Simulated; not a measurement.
# Mg_i (void) in BP (F-43m): charge-transition levels and formation energies

Charge states of Mg_i (void) in BP (F-43m), set against the band edges. Model: a cell of 54 host atoms with 1 Mg put in.

Method: place-levels on r2SCAN runs: charge-transition levels and formation energies with image-charge correction and potential alignment at the atomic sites; PAW set soft_1.

**1. The starting structure**

The cell holds 55 atoms: 27 B, 27 P and 1 Mg. Its edges and angles: a = 9.623 Å, b = 9.623 Å, c = 9.623 Å, α = 60.0°, β = 60.0°, γ = 60.0°. It derives from BP (space group F-43m). Nearest the centre at fractional (0.750, 0.083, 0.750): Mg55 at 0.00 Å, B41 at 1.96 Å, B5 at 1.96 Å, B37 at 1.96 Å, B47 at 1.96 Å, P52 at 2.27 Å, P36 at 2.27 Å, P54 at 2.27 Å.

Coordinates:

```xyz
55
Lattice="0.0000 6.8046 6.8046 6.8046 0.0000 6.8046 6.8046 6.8046 0.0000" Properties=species:S:1:pos:R:3 pbc="T T T"
B     0.0000    0.0000    0.0000
P     3.4023    3.4023    3.4023
B     2.2682    2.2682    0.0000
P     5.6705    5.6705    3.4023
B     4.5364    4.5364    0.0000
P     7.9386    7.9386    3.4023
B     2.2682    0.0000    2.2682
P     5.6705    3.4023    5.6705
B     4.5364    2.2682    2.2682
P     7.9386    5.6705    5.6705
B     6.8046    4.5364    2.2682
P    10.2068    7.9386    5.6705
B     4.5364    0.0000    4.5364
P     7.9386    3.4023    7.9386
B     6.8046    2.2682    4.5364
P    10.2068    5.6705    7.9386
B     9.0727    4.5364    4.5364
P    12.4750    7.9386    7.9386
B     0.0000    2.2682    2.2682
P     3.4023    5.6705    5.6705
B     2.2682    4.5364    2.2682
P     5.6705    7.9386    5.6705
B     4.5364    6.8046    2.2682
P     7.9386   10.2068    5.6705
B     2.2682    2.2682    4.5364
P     5.6705    5.6705    7.9386
B     4.5364    4.5364    4.5364
P     7.9386    7.9386    7.9386
B     6.8046    6.8046    4.5364
P    10.2068   10.2068    7.9386
B     4.5364    2.2682    6.8046
P     7.9386    5.6705   10.2068
B     6.8046    4.5364    6.8046
P    10.2068    7.9386   10.2068
B     9.0727    6.8046    6.8046
P    12.4750   10.2068   10.2068
B     0.0000    4.5364    4.5364
P     3.4023    7.9386    7.9386
B     2.2682    6.8046    4.5364
P     5.6705   10.2068    7.9386
B     4.5364    9.0727    4.5364
P     7.9386   12.4750    7.9386
B     2.2682    4.5364    6.8046
P     5.6705    7.9386   10.2068
B     4.5364    6.8046    6.8046
P     7.9386   10.2068   10.2068
B     6.8046    9.0727    6.8046
P    10.2068   12.4750   10.2068
B     4.5364    4.5364    9.0727
P     7.9386    7.9386   12.4750
B     6.8046    6.8046    9.0727
P    10.2068   10.2068   12.4750
B     9.0727    9.0727    9.0727
P    12.4750   12.4750   12.4750
Mg    5.6705   10.2068    5.6705
```

Known beforehand: the electronic dielectric constant, 9.31, and the static one, 9.42, computed on the host (DFPT, PBEsol, on the r2SCAN cell), and a cell off the functional's own equilibrium shifts the ionic part.

The cell's shortest repeat is 9.6 Å.

**2. What was run first**

Levels follow from differences of total energies between charge states, each relaxed by itself.

Each atom starts 0.05 Å or so off its site in a random direction: a symmetric start keeps its symmetry, and would miss off-centre moves and Jahn–Teller distortions. Forces are taken on a 2×2×2 shifted mesh. The cell holds 1 electron fewer than the neutral one, with a uniform background that keeps it neutral on the whole. The electron count is odd, so at least one spin is unpaired; this run locks the moment at 1 μB.

The sampling was tested on the host first: at the k-points planned (1x1x1 shifted 0.25 0.25 0.25) its energy lies 0.152 eV an atom from the dense-mesh value, so the final energies take a denser sampling.

One state's input; the others differ in charge, spin, start and seed, and in occupations where the table says so.

qp1_M1.relax/input.yaml reads:

```yaml
crystal:
  lattice:
    - [0.0, 2.26818541, 2.26818541]
    - [2.26818541, 0.0, 2.26818541]
    - [2.26818541, 2.26818541, 0.0]
  atoms:
    - { symbol: B, position: [0.0, 0.0, 0.0] }
    - { symbol: P, position: [0.75, 0.75, 0.75] }
  supercell: [3, 3, 3]
  defects: [{ interstitial: { symbol: Mg, position: [0.75, 0.083333, 0.75] } }]
total_charge: 1
basis:
  ecutwfc: 500
  xc_grid: 2
hamiltonian:
  xc: r2scan
  pseudopotentials: { kind: paw, paw: { folder: soft_1 } }
kpoints:
  mp_grid: { grid: [2, 2, 2], shift: [0.5, 0.5, 0.5] }
magnetization:
  spin_polarized: true
  initial_magnetization: 1
  spin_locking: { lock_magnetization: hard }
scf:
  occupations: { method: fixed }
  max_iter: 100
output:
  forces: true
  charged_corrections: { epsilon: 9.31, static_epsilon: 9.42 }
relax:
  f_tol: 0.02
  max_steps: 80
  random_displacement: { amplitude: 0.05, seed: 6783 }
checkpoint:
  write: "../qp1_M1.relax.run"
  compress: false
  write_wavefunctions: true
  write_every: 100000
```

Run with:

```
dft run input.yaml --threads 4 --pin off --max-ram 7536MiB --backend cpu --events-out ev --progress --plain --runs-dir out
```

The run of this state that the levels use, under r2SCAN:

qp1_M1.point/input.yaml reads:

```yaml
crystal:
  checkpoint: "../qp1_M1.relax.run"
  host: checkpoint
total_charge: 1
basis:
  ecutwfc: 500
  xc_grid: 2
hamiltonian:
  xc: r2scan
  pseudopotentials: { kind: paw, paw: { folder: soft_1 } }
kpoints:
  mp_grid: { grid: [2, 2, 2], shift: [0.5, 0.5, 0.5] }
magnetization:
  spin_polarized: true
  initial_magnetization: 1
  spin_locking: { lock_magnetization: hard }
scf:
  occupations: { method: fixed }
  max_iter: 100
output:
  forces: true
  eigenvalues: true
  charged_corrections:
    epsilon: 9.31
    static_epsilon: 9.42
    defect_position: [0.75, 0.083333, 0.75]
  eigenstates: { localisation: true }
  populations: true
  efg: {}
checkpoint:
  read: "../qp1_M1.relax.run"
  write: "../qp1_M1.point.run"
  compress: false
  write_wavefunctions: false
  write_every: 100000
```

Relaxations under r2SCAN at a 2×2×2 shifted mesh; times on 4 threads of Arm Neoverse V1, shared host:

```
charge  moment (μB)  occupations    outcome  steps  largest displacement against the far atoms (Å)     time
     0            0        fixed  converged      8                                            0.12  3.3 min
    +1            1        fixed  converged      7                                            0.11  7.5 min
    +2            0        fixed  converged      5                                            0.11  2.2 min
     0            2        fixed  converged     11                                            0.13   11 min
```

Single points under r2SCAN at a 2×2×2 shifted mesh; times on 4 threads of Arm Neoverse V1, shared host:

```
charge  moment (μB)  occupations    outcome  time
     0            0        fixed  converged  26 s
    +1            1        fixed  converged  55 s
    +2            0        fixed  converged  27 s
     0            2        fixed  converged  61 s
```

Distances (Å) from Mg55 to the nearest atoms after relaxation with r2SCAN:

```
charge  moment (μB)      1.      2.      3.      4.      5.      6.
     0            0  B 2.07  B 2.08  B 2.08  B 2.08  P 2.38  P 2.38
     0            2  B 2.08  B 2.08  B 2.08  B 2.08  P 2.37  P 2.38
    +1            1  B 2.08  B 2.08  B 2.08  B 2.08  P 2.38  P 2.38
    +2            0  B 2.08  B 2.08  B 2.08  B 2.08  P 2.38  P 2.38
```

**3. Placing the levels, r2SCAN**

A charged cell interacts with its images and the background, and its potential has another zero than the host's. place-levels removes the first by a point-charge model, screened by the static dielectric constant since the ions have relaxed around the charge, and the second by comparing potentials at atoms far from the defect.

The host is a run of the defect-free crystal in the same cutoffs, grids and k-points, so that basis and sampling errors cancel in part in the differences. The host is run in a cell of 2 atoms on a matching mesh. Its band edges are searched through the zone by a band path, so the gap is smaller than, or equal to, that on the mesh. Chemical potentials are energies per atom of Mg (hcp), run with the same functional and cutoff.

levels.point.yaml reads:

```yaml
host:
  run: host.point.run
states: [q0.point.run, qp1_M1.point.run, qp2.point.run, q0_M2.point.run]
geometry_from:
  q0.point.run: q0.relax.run
  qp1_M1.point.run: qp1_M1.relax.run
  qp2.point.run: qp2.relax.run
  q0_M2.point.run: q0_M2.relax.run
  host.point.run: host.relax.run
chemical_potentials:
  Mg:
    energy: -1926.407918
    dataset: "<sha256 of the dataset>"
epsilon: 9.31
static_epsilon: 9.42
vertical:
  - { from: qp1_M1.point.run, to: qp1_M1.point_neutral.run }
```

Run with:

```
dft place-levels levels.point.yaml -- --threads 4 --pin off --max-ram 7536MiB
```

Numbers of over 12 decimals in the logs are rounded to 6 here.

The log of the run:

```text
[... repeated set-up lines and file paths are left out, and long positions are rounded to six places ...]
(+2/+1) 0.871 eV above the valence edge, 0.536 eV under the conduction edge
(+1/0) 1.269 eV above the valence edge, 0.138 eV under the conduction edge
formation energy of charge +2: +4.073 eV with the Fermi level at the valence edge
formation energy of charge +1: +4.943 eV with the Fermi level at the valence edge
formation energy of charge 0: +6.212 eV with the Fermi level at the valence edge
vertical +1 to 0: no energy, since no alignment is typed
  the change from vertical[0].from (qp1_M1.point.run) to vertical[0].to (qp1_M1.point_neutral.run): by its potential at epsilon 9.31 it stands at 0.738 0.070 0.738, with an rms radius of about 4.7 Å (2.7 2.7 2.7 Å across the planes of the cell's vectors); [...]
  edges by r2scan, gap 1.407 eV; the host is sampled to repeats of 19.25 Å
  the defect's cells are sampled to repeats of 19.25 Å, like sampling
  charge +2: -26691.3848 eV with its correction of +1.520 eV, at epsilon 9.42, aligned at sites: +0.2452 eV, mean over 24 atomic sites at or beyond 4.81 Å from the defect at [0.7500, 0.0833, 0.7500], with +0.000000 for the charge's moments and without [...]
  charge +1: -26681.2846 eV with its correction of +0.566 eV, at epsilon 9.42, aligned at sites: +0.3080 eV, mean over 24 atomic sites at or beyond 4.81 Å from the defect at [0.7500, 0.0833, 0.7500], with +0.000000 for the charge's moments and without [...]
  charge 0: +0.000 eV for its dipole among its images, +0.000 omitted
  charge 0: states[3] (q0_M2.point.run) stands 0.614 eV higher, with a moment of 2.00 μB against 0.00
  of states[2] (qp2.point.run): how wide its charge is, is not read beside other atoms or cores, and a band state would take no correction. [...]
  of states[1] (qp1_M1.point.run): it parts from the run at its places by a charge that spreads by about 2.7 Å along one vector (1.4 Å or more is wide), by its potential at epsilon 9.31, taken for that of held ions (one typed too small widens it), where the [...]
  of states[3] (q0_M2.point.run): its moments are held at its close (magnetization.spin_locking), by a field of 0.367 eV a Bohr magneton, and its energy and levels are of the state that this holds: a run that lets them go can end lower; band_overlap_at_count; [...]
  of vertical[0].from (qp1_M1.point.run): stability_check_not_made; [...]
```

The job ended after 0.32 s (4 threads of Arm Neoverse V1, shared host).

Levels between the charges placed, in eV above the valence top:

```
        gap (eV)  (+2/+1)  (+1/0)
r2SCAN      1.41     0.87    1.27
```

Corrections by state:

```
charge  moment (μB)  image terms and alignment (eV)  band filling (eV)  ε used  over the lowest of its charge, as the program ranks them, band filling apart (eV)
    +2          0.0                           1.520                  -    9.42                                                                              0.000
    +1          1.0                           0.566                  -    9.42                                                                              0.000
     0          0.0                           0.000                  -       -                                                                              0.000
     0          2.0                           0.000                  -       -                                                                              0.614
```

The charged structures listed were also run neutral, and place-levels reads from each pair, by the potential or the spins, how wide the charge is by which they differ; that can be the carrier of either run.

```
charge  rms radius (Å)  spread where it is widest against the cell (Å)  wide from (Å)  reading
    +1             4.7                                            2.70           1.36     wide
```

The neutral runs of these pairs need not share the spin of the lowest neutral state, and very wide values only mean spread over the cell.

From the program's caveats on the states, each cut to its opening words:

- charge +2: how wide its charge is, is not read beside other atoms or cores, and a band state would take no correction
- charge +1 (1 μB): it parts from the run at its places by a charge that spreads by about 2.7 Å along one vector (1.4 Å or more is wide), by its potential at epsilon 9.31, taken [...]
- charge +1 (1 μB), 0 (2 μB): flagged: stability check not made
- charge 0 (2 μB): its moments are held at its close (magnetization.spin_locking), by a field of 0.367 eV a Bohr magneton, and its energy and levels are of the state that this [...]
- charge 0 (2 μB): filled levels lie above empty ones at the fixed electron count

Chemical potentials of the elements' reference phases, run alike. Formation energies (elemental references), with the Fermi level at the valence top and at the conduction bottom (gap 1.41 eV):

```
charge  at valence top (eV)  at conduction bottom (eV)  correction included (eV)
    +2                 4.07                       6.89                      1.52
    +1                 4.94                       6.35                      0.57
     0                 6.21                       6.21                      0.00
```

Fermi level (eV), lowest formation energy (eV) and a bar from the least value:
```
     0.00       4.07 
     0.13       4.33 ####
     0.26       4.58 #######
     0.38       4.84 ###########
     0.51       5.10 ##############
     0.64       5.35 ##################
     0.77       5.61 ######################
     0.90       5.84 #########################
     1.02       5.97 ###########################
     1.15       6.09 ############################
     1.28       6.21 ##############################
     1.41       6.21 ##############################
```

**4. Outcome**

```yaml
gap_of_the_host: 1.41 eV (r2SCAN)
level_plus_2_plus_1: 0.87 eV above the valence top
level_plus_1_over_0: 1.27 eV above the valence top
lowest_of_the_charges_placed_just_above_the_valence_top_0p02_ev: +2
lowest_of_the_charges_placed_just_below_the_conduction_bottom_0p02_ev: 0
lowest_formation_energy_at_mid_gap_of_the_charges_run_elemental_references: 5.48 eV
```

Of the charges placed (0, +1 and +2), the lowest changes at 0.87 eV (+2/+1) and 1.27 eV (+1/0) above the valence top, in a gap of 1.41 eV. (+2/+1) and (+1/0) lie nearer to a band edge than the share of the finite-size correction in them (0.95 and 0.57 eV), and that correction holds for a localised charge alone. (+1/0) lies 0.14 eV from a band edge, less than the doubt on such levels. Charges above +2 and below 0 were not placed, so these runs say nothing of levels that involve them. States placed: +2 at 0 μB; +1 at 1 μB; 0 at 0 μB and 2 μB. Other spin states or structures, where not listed, weren't placed. Corrections reach 1.5 eV, so the cell is small for these charges and their levels are rough. Mg is taken at its element; compounds, which aren't counted here, bound the chemical potentials and would shift these formation energies. What this leaves open: r2SCAN makes the gap too small and tends to spread out bound carriers.

[Logs are printed without paths, hosts, clocks, repeated set-up lines and the standing remarks that a program may print on its own settings, such as how far it seeks lower states.]

[Hosts, paths, dates, database ids (printed as entryN), source tags and the programs' standing remarks are cut or masked in the printed files.]

[Where a table of states has a column of steps, it counts the stored structures, which are thinned; the runs took as many ionic steps or more.]

[A defect's name tells the site on which it was built; relaxed atoms can leave that site.]

[For some hosts the program warned that the k-mesh of the response run may be too coarse for force constants and the static dielectric constant; such warnings are not shown here.]
